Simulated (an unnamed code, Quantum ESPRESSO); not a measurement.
# YRh (Pm-3m): what goes wrong in a phonon run

What do faulty inputs do to a phonon run on YRh (Pm-3m)?

Main program and level: Quantum ESPRESSO 7.5; DFT PBEsol, scalar-relativistic, plane waves, PseudoDojo norm-conserving pseudopotentials.

Most raw output is cut from this account.

## Step 1: The starting structure

Symmetry: Pm-3m, No. 221, cubic system. Conventional cell: a = 3.384 Å, b = 3.384 Å, c = 3.384 Å, α = 90.00°, β = 90.00°, γ = 90.00°. Nearest to Y lie 8 Rh at 2.93 Å. Nearest to Rh lie 8 Y at 2.93 Å. Farther neighbours are not listed.

Structure file:

```
CELL_PARAMETERS angstrom
3.38375 0.00000 0.00000
0.00000 3.38375 0.00000
0.00000 0.00000 3.38375
ATOMIC_POSITIONS crystal
Y 0.50000 0.50000 0.50000
Rh 0.00000 0.00000 0.00000
```

## Step 2: Self-consistent run for the response

Perturbation theory inherits every error of the wavefunctions, so the threshold is set near the limit of the arithmetic. Occupations are smeared.

scf.in reads:

```
 &control
    calculation='scf',
    prefix='x',
    outdir='./tmp',
    pseudo_dir='./pseudo',
    tprnfor=.true.,
    tstress=.true.,
 /
 &system
    ibrav=1,
    celldm(1)=6.39436095,
    nat=2,
    ntyp=2,
    ecutwfc=88.0,
    occupations='smearing',
    smearing='mv',
    degauss=0.02,
 /
 &electrons
    conv_thr=1.0d-12,
    mixing_beta=0.7,
    electron_maxstep=100,
 /
ATOMIC_SPECIES
 Y      88.9058  Y.upf
 Rh    102.9055  Rh.upf
ATOMIC_POSITIONS crystal
 Y      0.500000000   0.500000000   0.500000000
 Rh     0.000000000   0.000000000   0.000000000
K_POINTS automatic
 12 12 12 0 0 0
```

On the command line:

```sh
$ OMP_NUM_THREADS=1 mpirun -n 4 pw.x -nk 4 -in scf.in > scf.out
```

The job ended after 25 s (4 MPI ranks of Arm Neoverse V2, shared host; 100 s of CPU time).

Read from the output:

| Item | Value |
| --- | --- |
| volume per atom | 19.37 Å³ |
| pressure | 0.04700 GPa |
| gap on the k-mesh | 0 eV |

The cell stands at 0.047 GPa, close enough for phonons.

## Step 3: Linear response at Γ

At q = 0 one unit cell holds all displacements; symmetry groups them into irreducible representations that are solved one by one. With smeared occupations no response to a homogeneous field can be asked.

ph.in reads:

```
phonons
 &inputph
    prefix='x',
    outdir='./tmp',
    fildyn='g.dyn',
    tr2_ph=1.0d-18,
    alpha_mix(1)=0.4,
    nmix_ph=8,
 /
0.000000000 0.000000000 0.000000000
```

On the command line:

```sh
$ OMP_NUM_THREADS=1 mpirun -n 4 ph.x -nk 4 -in ph.in > ph.out
```

It took 5.5 min on 4 MPI ranks.

This step gave:

```
largest acoustic frequency at the zone centre before the sum rule : -16.3 cm⁻¹
highest optical zone-centre mode (no LO-TO term)                  : 145.7 cm⁻¹
lowest optical zone-centre mode                                   : 145.7 cm⁻¹
```

The acoustic modes at Γ come out as far as 16.3 cm⁻¹ from zero, where they should vanish, a sizeable error of basis and grid or of the response kernel of this functional.

## Step 4: Self-consistent run for the response: a cutoff far too low

A fault is put into the input on purpose.

Changes to scf.in since step 2:

```diff
@@ -13,3 +13,3 @@
     ntyp=2,
-    ecutwfc=88.0,
+    ecutwfc=6.0,
     occupations='smearing',
@@ -19,5 +19,5 @@
  &electrons
-    conv_thr=1.0d-12,
+    conv_thr=1.0d-10,
     mixing_beta=0.7,
-    electron_maxstep=100,
+    electron_maxstep=60,
  /
```

On the command line:

```sh
$ OMP_NUM_THREADS=1 mpirun -n 4 pw.x -nk 4 -in scf.in > scf.out
```

It took 1.2 s on 4 MPI ranks; 4.4 s of CPU time.

The program raised no error, yet the settings are not those of a careful run.

The fault: a cutoff far too low; the pressure is -1888 GPa against 0.04700 GPa in the sound run.

The basis can't describe the potentials; the cutoff belongs at or above the value recommended for the files.

## Step 5: Zone-centre response: a cutoff far too low

The response is run on the faulty ground state of the step before.

It starts from a fresh copy of the ground state of step 4.

ph.in reads:

```
phonons
 &inputph
    prefix='x',
    outdir='./tmp',
    fildyn='b.dyn',
    tr2_ph=1.0d-18,
    alpha_mix(1)=0.4,
    nmix_ph=8,
    niter_ph=50,
 /
0.000000000 0.000000000 0.000000000
```

On the command line:

```sh
$ OMP_NUM_THREADS=1 mpirun -n 4 ph.x -nk 4 -in ph.in > ph.out
```

It took 6.3 s on 4 MPI ranks.

The run ended normally, but on settings that are not sound.

The fault: a cutoff far too low; the modes run from -326 to 4494 cm⁻¹, where the sound run has -16 to 146 cm⁻¹.

The basis can't describe the potentials; the cutoff belongs at or above the value recommended for the files.

## Step 6: Zone-centre response: mixing far too strong

It starts from a fresh copy of the ground state of step 2.

Changes to ph.in since step 5:

```diff
@@ -6,4 +6,4 @@
     tr2_ph=1.0d-18,
-    alpha_mix(1)=0.4,
-    nmix_ph=8,
+    alpha_mix(1)=1.0,
+    nmix_ph=1,
     niter_ph=50,
```

Wall time 4 min (4 MPI ranks).

The run was cut off at its time limit.

The fault: mixing far too strong.

Full mixing can make the response oscillate; 0.3 to 0.7 is the usual range.

## Step 7: Outcome

| Property | Result |
| --- | --- |
| A cutoff far too low (pw.x) | ran to the end; the pressure is -1888 GPa against 0.04700 GPa in the sound run |
| A cutoff far too low (ph.x) | ran to the end; the modes run from -326 to 4494 cm⁻¹, where the sound run has -16 to 146 cm⁻¹ |
| Mixing far too strong (ph.x) | cut off at the time limit |

It runs on without an error for a cutoff far too low; there the results, not the exit status, have to be read. With mixing far too strong the run met its time limit without a result.

[Host names and launcher messages were left out of these logs when they were recorded.]

[Logs are printed without paths, hosts, clocks, repeated set-up lines and the standing remarks that a program may print on its own settings, such as how far it seeks lower states.]

[Hosts, paths, dates, database ids (printed as entryN), source tags and the programs' standing remarks are cut or masked in the printed files.]
